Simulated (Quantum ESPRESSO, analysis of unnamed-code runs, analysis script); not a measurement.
## Al2O3 (R-3c):V_O, transition levels from a 80-atom cell (Quantum ESPRESSO)

Aim: transition levels and formation energies of V_O in Al2O3 (R-3c), from a cell of 80 host atoms with 1 O taken out.

Calculated with Quantum ESPRESSO 7.5; Quantum ESPRESSO plane-wave DFT, PBEsol, GBRV 1.5 PBEsol potentials.

## Step 1: Starting point

The cell holds 79 atoms: 32 Al and 47 O. Cell: a = 10.256 Å, b = 10.256 Å, c = 10.256 Å, α = 55.4°, β = 55.4°, γ = 55.4°. It derives from Al2O3 (space group R-3c). Nearest the centre at fractional (0.625, 0.278, 0.472): Al2 at 1.86 Å, Al41 at 1.86 Å, Al52 at 1.97 Å, Al53 at 1.97 Å, O79 at 2.52 Å, O16 at 2.52 Å, O57 at 2.62 Å, O18 at 2.62 Å.

Coordinates:

```
CELL_PARAMETERS angstrom
4.76325 2.75006 8.65588
-4.76325 2.75006 8.65588
0.00000 -5.50013 8.65588
ATOMIC_POSITIONS crystal
Al 0.32395 0.32395 0.32395
Al 0.42605 0.42605 0.42605
Al 0.07395 0.07395 0.07395
Al 0.17605 0.17605 0.17605
O 0.22205 0.02795 0.37500
O 0.47205 0.12500 0.27795
O 0.02795 0.37500 0.22205
O 0.37500 0.22205 0.02795
O 0.12500 0.27795 0.47205
O 0.27795 0.47205 0.12500
Al 0.32395 0.32395 0.82395
Al 0.42605 0.42605 0.92605
Al 0.07395 0.07395 0.57395
Al 0.17605 0.17605 0.67605
O 0.22205 0.02795 0.87500
O 0.47205 0.12500 0.77795
O 0.02795 0.37500 0.72205
O 0.37500 0.22205 0.52795
O 0.12500 0.27795 0.97205
O 0.27795 0.47205 0.62500
Al 0.32395 0.82395 0.32395
Al 0.42605 0.92605 0.42605
Al 0.07395 0.57395 0.07395
Al 0.17605 0.67605 0.17605
O 0.22205 0.52795 0.37500
O 0.47205 0.62500 0.27795
O 0.02795 0.87500 0.22205
O 0.37500 0.72205 0.02795
O 0.12500 0.77795 0.47205
O 0.27795 0.97205 0.12500
Al 0.32395 0.82395 0.82395
Al 0.42605 0.92605 0.92605
Al 0.07395 0.57395 0.57395
Al 0.17605 0.67605 0.67605
O 0.22205 0.52795 0.87500
O 0.47205 0.62500 0.77795
O 0.02795 0.87500 0.72205
O 0.37500 0.72205 0.52795
O 0.12500 0.77795 0.97205
O 0.27795 0.97205 0.62500
Al 0.82395 0.32395 0.32395
Al 0.92605 0.42605 0.42605
Al 0.57395 0.07395 0.07395
Al 0.67605 0.17605 0.17605
O 0.72205 0.02795 0.37500
O 0.97205 0.12500 0.27795
O 0.52795 0.37500 0.22205
O 0.87500 0.22205 0.02795
O 0.77795 0.47205 0.12500
Al 0.82395 0.32395 0.82395
Al 0.92605 0.42605 0.92605
Al 0.57395 0.07395 0.57395
Al 0.67605 0.17605 0.67605
O 0.72205 0.02795 0.87500
O 0.97205 0.12500 0.77795
O 0.52795 0.37500 0.72205
O 0.87500 0.22205 0.52795
O 0.62500 0.27795 0.97205
O 0.77795 0.47205 0.62500
Al 0.82395 0.82395 0.32395
Al 0.92605 0.92605 0.42605
Al 0.57395 0.57395 0.07395
Al 0.67605 0.67605 0.17605
O 0.72205 0.52795 0.37500
O 0.97205 0.62500 0.27795
O 0.52795 0.87500 0.22205
O 0.87500 0.72205 0.02795
O 0.62500 0.77795 0.47205
O 0.77795 0.97205 0.12500
Al 0.82395 0.82395 0.82395
Al 0.92605 0.92605 0.92605
Al 0.57395 0.57395 0.57395
Al 0.67605 0.67605 0.67605
O 0.72205 0.52795 0.87500
O 0.97205 0.62500 0.77795
O 0.52795 0.87500 0.72205
O 0.87500 0.72205 0.52795
O 0.62500 0.77795 0.97205
O 0.77795 0.97205 0.62500
```

Screening for the image-charge correction: ε∞ = (3.30, 3.30, 3.26) along x, y and z, ε0 = (9.71, 9.71, 11.85) along x, y and z, from a response run on this crystal (DFPT, PBEsol, ph.x of Quantum ESPRESSO) at that run's own cell.

The relaxed host is scaled by −0.4 % along all axes; the dielectric constants are those of the unstrained host.

The cell's shortest repeat is 9.5 Å.

## Step 2: Quantum ESPRESSO: the charge states

Each charge needs its own total energy at its own relaxed structure. These runs start from structures relaxed at a lower cutoff in the same cell. A uniform background keeps charged cells neutral.

Method: Quantum ESPRESSO plane-wave DFT, PBEsol, GBRV 1.5 PBEsol potentials. One state in full; the table below says how the others differ.

File pw.in:

```
&CONTROL
  calculation = 'relax'
  prefix = 'pwscf'
  outdir = './tmp'
  pseudo_dir = './pseudo'
  tprnfor = .true.
  disk_io = 'low'
  nstep = 70
  forc_conv_thr = 0.00097
  etot_conv_thr = 0.0001
/
&SYSTEM
  ibrav = 0
  nat = 79
  ntyp = 2
  ecutwfc = 40
  ecutrho = 324
  nbnd = 192
  occupations = 'fixed'
  tot_charge = 2
  nosym = .true.
/
&ELECTRONS
  conv_thr = 8d-08
  electron_maxstep = 100
  mixing_beta = 0.5
/
&IONS
  ion_dynamics = 'bfgs'
/
ATOMIC_SPECIES
Al    26.9815 al_pbesol_v1.uspp.F.UPF
O     15.9990 o_pbesol_v1.2.uspp.F.UPF
CELL_PARAMETERS angstrom
   4.7632514146    2.7500645392    8.6558826318
  -4.7632514146    2.7500645392    8.6558826318
   0.0000000000   -5.5001290784    8.6558826318
ATOMIC_POSITIONS crystal
Al     0.3218374841    0.3214472121    0.3211571305
Al     0.3967181998    0.4461584822    0.4182863712
[... 13 atom lines left out ...]
O      0.4790927435    0.1299432595    0.7643823072
[... 1 atom line left out ...]
O      0.3798393339    0.2253752615    0.5265421382
[... 22 atom lines left out ...]
Al     0.8537741175    0.3313648751    0.3035166850
[... 3 atom lines left out ...]
O      0.7178677422    0.0370543272    0.3779812130
[... 1 atom line left out ...]
O      0.5279361196    0.3754687640    0.2287402169
[... 4 atom lines left out ...]
Al     0.5677286661    0.0555891315    0.5843741405
Al     0.6826701016    0.1652832192    0.6940783993
[... 2 atom lines left out ...]
O      0.5326287143    0.3717063349    0.7124836714
O      0.8705581204    0.2231851103    0.5242496955
[... 6 atom lines left out ...]
O      0.7226333535    0.5210385609    0.3741029707
[... 14 atom lines left out ...]
O      0.7713610473    0.9852940906    0.6197103350
K_POINTS crystal
1
0.25 0.25 0.25 1.0
```

File pp_potential.in:

```
&INPUTPP
  prefix = 'pwscf'
  outdir = './tmp'
  filplot = 'potential.dat'
  plot_num = 11
/
&PLOT
  nfile = 1
  filepp(1) = 'potential.dat'
  iflag = 3
  output_format = 6
  fileout = 'potential.cube'
/
```

The run is started by

```
OMP_NUM_THREADS=1 mpirun -n 4 pw.x -in pw.in > pw.out
OMP_NUM_THREADS=1 mpirun -n 4 pp.x -in pp_potential.in > pp_potential.out
```

The log of the run:

```text
[shortened: banners, details of potentials and solvers, and blank lines are left out]
     one sub-group per band group will be used
     scalapack distributed-memory algorithm (size of sub-group:  2*  2 procs)
     bravais-lattice index     =            0
     lattice parameter (alat)  =      19.3801  a.u.
     unit-cell volume          =    4590.9821 (a.u.)^3
     number of atoms/cell      =           79
     number of atomic types    =            2
     number of electrons       =       376.00
     number of Kohn-Sham states=          192
     kinetic-energy cutoff     =      40.0000  Ry
     charge density cutoff     =     324.0000  Ry
     scf convergence threshold =      8.0E-08
     mixing beta               =       0.5000
     number of iterations used =            8  plain     mixing
     energy convergence thresh.=      1.0E-04
     force convergence thresh. =      9.7E-04
     Exchange-correlation= SLA  PW   PSX  PSC
                           (   1   4  10   8   0   0   0)
     nstep                     =           70
     crystal axes: (cart. coord. in units of alat)
               a(1) = (   0.464457   0.268155   0.844022 )
               a(2) = (  -0.464457   0.268155   0.844022 )
               a(3) = (   0.000000  -0.536309   0.844022 )
     PseudoPot. # 1 for Al read from file:
     al_pbesol_v1.uspp.F.UPF
     Pseudo is Ultrasoft + core correction, Zval =  3.0
[...]
PseudoPot. # 2 for O  read from file:
     o_pbesol_v1.2.uspp.F.UPF
     Pseudo is Ultrasoft + core correction, Zval =  6.0
[...]
atomic species   valence    mass     pseudopotential
     Al                3.00    26.98150     Al( 1.00)
[...]
k = 0.0000 0.0000 0.2962 ( 19572 PWs)   bands (ev):
   -11.6189 -11.1094 -10.7474 -10.6749 -10.5978 -10.5756 -10.5270 -10.5142
[...]
highest occupied, lowest unoccupied level (ev):     7.4322   11.1184
!    total energy              =   -1740.19346228 Ry
     estimated scf accuracy    <          6.0E-09 Ry
[...]
convergence has been achieved in  10 iterations
     Forces acting on atoms (cartesian axes, Ry/au):
     atom    1 type  1   force =    -0.00006251    0.00001499   -0.00000397
[...]
Total force =     0.008942     Total SCF correction =     0.000089
[...]
number of scf cycles    =   1
     number of bfgs steps    =   0
     energy             new  =   -1740.1934622781 Ry
     new trust radius        =       0.0020236655 bohr
[...]
ATOMIC_POSITIONS (crystal)
Al               0.3218344115        0.3214510844        0.3211560883
[...]
Self-consistent Calculation
[...]
k = 0.0000 0.0000 0.2962 ( 19572 PWs)   bands (ev):
   -11.6180 -11.1084 -10.7459 -10.6733 -10.5963 -10.5740 -10.5254 -10.5129
[...]
highest occupied, lowest unoccupied level (ev):     7.4313   11.1119
!    total energy              =   -1740.19356410 Ry
[...]
convergence has been achieved in   6 iterations
     Forces acting on atoms (cartesian axes, Ry/au):
     atom    1 type  1   force =     0.00007695    0.00002473    0.00002036
[...]
Total force =     0.002689     Total SCF correction =     0.000026
[...]
bfgs converged in   3 scf cycles and   2 bfgs steps
[...]
End of BFGS Geometry Optimization
     Final energy             =   -1740.1935640974 Ry
[...]
ATOMIC_POSITIONS (crystal)
Al               0.3218420804        0.3214453004        0.3211602733
[...]
JOB DONE.
```

The job ended after 2.8 min (4 MPI ranks of Arm Neoverse V1, shared host; peak memory 1.8 GiB; 11 min of CPU time).

The runs, on 4 MPI ranks of Arm Neoverse V1, shared host:

| charge | moment held (μB) | k-points | occupations | outcome | force calls | largest force component (eV/Å) | time |
| --- | --- | --- | --- | --- | --- | --- | --- |
| +2 | no spin | one point at (¼, ¼, ¼) | fixed | converged | 3 | 0.016 | 2.8 min |
| 0 | no spin | one point at (¼, ¼, ¼) | fixed | converged | 3 | 0.012 | 2.7 min |
| +1 | 1 | one point at (¼, ¼, ¼) | fixed | converged | 3 | 0.012 | 6.3 min |

## Step 3: Corrections and levels

A charged cell interacts with its periodic copies and the background. The energy of a point charge, screened by the host's static dielectric constant, removes the leading part. The potential at far atoms (Gaussian weight of 0.7 Å), less the host's and less the model's, gives a shift, which enters times the charge.

The host is the defect-free supercell at the same k-points; band edges come from the unit cell, dense mesh. Chemical potentials: Al (fcc) and O (O2 molecule), in the same program.

Quantum ESPRESSO, by state, in eV:

| charge | moment (μB) | energy over the host, electrons at the valence top | point-charge term | shift at far sites | its spread | correction |
| --- | --- | --- | --- | --- | --- | --- |
| +2 | 0 | 437.681 | 0.912 | -0.201 | 0.082 | 0.509 |
| 0 | 0 | 443.257 | 0.000 | -0.107 | 0.018 | 0.000 |
| +1 | 1 | 440.448 | 0.228 | -0.155 | 0.035 | 0.073 |

Potentials at atomic sites for charge +2, some of the atoms:

| atom | distance from the model charge, at the starting site (Å) | potential less the host's (eV) | point-charge model (eV) |
| --- | --- | --- | --- |
| Al2 | 2.134 | -0.571 | -0.411 |
| O79 | 2.420 | -0.115 | -0.252 |
| O47 | 2.661 | -0.165 | -0.216 |
| O46 | 2.865 | -0.132 | -0.102 |
| Al63 | 3.572 | -0.040 | 0.036 |
| O7 | 3.891 | -0.564 | 0.073 |
| Al32 | 4.189 | -0.121 | 0.110 |
| Al13 | 4.328 | -0.001 | 0.109 |
| O8 | 4.506 | -0.124 | 0.124 |
| O27 | 4.590 | 0.000 | 0.146 |
| O19 | 4.744 | 0.021 | 0.114 |
| O17 | 4.816 | -0.038 | 0.139 |
| O69 | 5.045 | -0.036 | 0.152 |
| O68 | 5.116 | -0.009 | 0.117 |
| Al24 | 5.278 | -0.033 | 0.183 |
| O75 | 5.388 | -0.166 | 0.151 |

Levels between the charges obtained, the lowest state of each, in eV from the valence top:

| level | corrected | uncorrected |
| --- | --- | --- |
| (+2/+1) | 2.332 | 2.767 |
| (+1/0) | 2.736 | 2.809 |

Limit set by the element alone; other compounds of these elements are not counted. Chemical potentials from the elements' reference states: Al 0.00 eV, O -5.17 eV. Formation energy by charge state (Al-rich; gap 6.12 eV):

| charge | at valence top (eV) | at conduction bottom (eV) | correction included (eV) |
| --- | --- | --- | --- |
| +2 | -3.43 | 8.81 | 0.51 |
| +1 | -1.10 | 5.02 | 0.07 |
| 0 | 1.64 | 1.64 | 0.00 |

```csv
Fermi level (eV),lowest formation energy (eV)
0.00,-3.43
0.56,-2.32
1.11,-1.20
1.67,-0.09
2.22,1.02
2.78,1.64
3.34,1.64
3.89,1.64
4.45,1.64
5.01,1.64
5.56,1.64
6.12,1.64
```

Limit set by the element alone; other compounds of these elements are not counted. Chemical potentials from the elements' reference states: O 0.00 eV, Al -7.75 eV. Formation energies (O-rich), with the Fermi level at the valence top and at the conduction bottom (gap 6.12 eV):

| charge | at valence top (eV) | at conduction bottom (eV) | correction included (eV) |
| --- | --- | --- | --- |
| +2 | 1.74 | 13.97 | 0.51 |
| +1 | 4.07 | 10.19 | 0.07 |
| 0 | 6.81 | 6.81 | 0.00 |

| Fermi level (eV) | lowest formation energy (eV) |
| --- | --- |
| 0.00 | 1.74 |
| 0.56 | 2.85 |
| 1.11 | 3.96 |
| 1.67 | 5.07 |
| 2.22 | 6.19 |
| 2.78 | 6.81 |
| 3.34 | 6.81 |
| 3.89 | 6.81 |
| 4.45 | 6.81 |
| 5.01 | 6.81 |
| 5.56 | 6.81 |
| 6.12 | 6.81 |

## Step 4: Outcome

| Property | Result |
| --- | --- |
| gap of the host | 6.12 eV |
| level (plus 2/plus 1) | 2.33 eV above the valence top |
| level (plus 1/0) | 2.74 eV above the valence top |
| formation energy at charge plus 2, Fermi level at the valence top, the exchanged atoms from their elements | 1.74 eV |
| formation energy at charge plus 1, Fermi level at the valence top, the exchanged atoms from their elements | 4.07 eV |
| formation energy at charge 0, Fermi level at the valence top, the exchanged atoms from their elements | 6.81 eV |

**Reading.** With Quantum ESPRESSO, V_O has (+2/+1) at 2.33 and (+1/0) at 2.74 eV above the valence top, in a gap of 6.12 eV (charges 0 to +2 were run). The largest correction, 0.509 eV at charge +2, is 0.912 eV from the point charge and -0.403 eV from the shift. The cell is strained by -0.35 % along each axis, and the dielectric constants are those of the unstrained crystal. The potential shift scatters over the far sites; times the charge that is up to 0.16 eV, a measure of how far the corrections hold. Under Al-rich conditions the lowest formation energy of the charges run is negative for Fermi levels from 0.00 to 1.71 eV. The elemental reference is the O2 molecule, taken at 0 K, with no correction of the binding and no zero-point energy. Keep in mind: one k-point off the zone centre stands for the whole zone; PBEsol makes the gap too small and tends to spread out bound carriers.

[Logs are printed without paths, hosts, clocks, repeated set-up lines and the standing remarks that a program may print on its own settings, such as how far it seeks lower states.]

[Hosts, paths, dates, database ids (printed as entryN), source tags and the programs' standing remarks are cut or masked in the printed files.]

[Where a table of states has a column of steps, it counts the stored structures, which are thinned; the runs took as many ionic steps or more.]

[For some hosts the program warned that the k-mesh of the response run may be too coarse for force constants and the static dielectric constant; such warnings are not shown here.]
